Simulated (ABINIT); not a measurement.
Planning a run of ABINIT 10.8.3 on MgO (P6_3mc). The input:

```
acell 3*1.0 Angstrom
rprim 
  3.307786986490 0.000000000027 0.000000000000
  -1.653893493269 2.864627560595 0.000000000000
  0.000000000000 0.000000000000 4.982881670000
ntypat 2
znucl 12 8
natom 4
typat 1 1 2 2
xred 
  0.333333333333 0.666666666667 0.002159740000
  0.666666666667 0.333333333333 0.502159740000
  0.333333333333 0.666666666667 0.402440260000
  0.666666666667 0.333333333333 0.902440260000
pp_dirpath "pseudos"
pseudos "Mg.upf, O.upf"
ecut 38
ngkpt 3 3 4
nshiftk 1
shiftk 0 0 0
kptopt 1
chksymbreak 0
istwfk *1
occopt 1
irdwfk 1
optdriver 3
nband 123
ecuteps 4.6
inclvkb 2
awtr 1
symchi 1
indata_prefix "in"
outdata_prefix "out"
tmpdata_prefix "tmp"
```

```sh
OMP_NUM_THREADS=1 mpirun -n 4 abinit run.abi > log
```

Question: How long will it take on 4 MPI ranks of Arm Neoverse V1, shared host, and how much memory?

It took 32 s; on shared hardware allow 16 s to 64 s. Peak host memory was 0.84 GiB.

[Paths, hosts, dates, memory and timing lines, banners, echoed tables and standing remarks are left out of the program output.]

[Logs are printed without paths, hosts, clocks, repeated set-up lines and the standing remarks that a program may print on its own settings, such as how far it seeks lower states.]

[Runs of the session that timed out or met a known fault of the program may be left out.]

[Hosts, paths, dates, database ids (printed as entryN), source tags and the programs' standing remarks are cut or masked in the printed files.]

[G0W0 gaps are taken among the corrected bands and points alone; a level outside them can change the order at an edge.]

[Where the unnamed code stands beside ABINIT at settings called matched, ABINIT's density can come from a denser mesh and the files from another edition; pairs whose starting gaps differed by over 0.03 eV were left out, so agreement reads better than it is.]
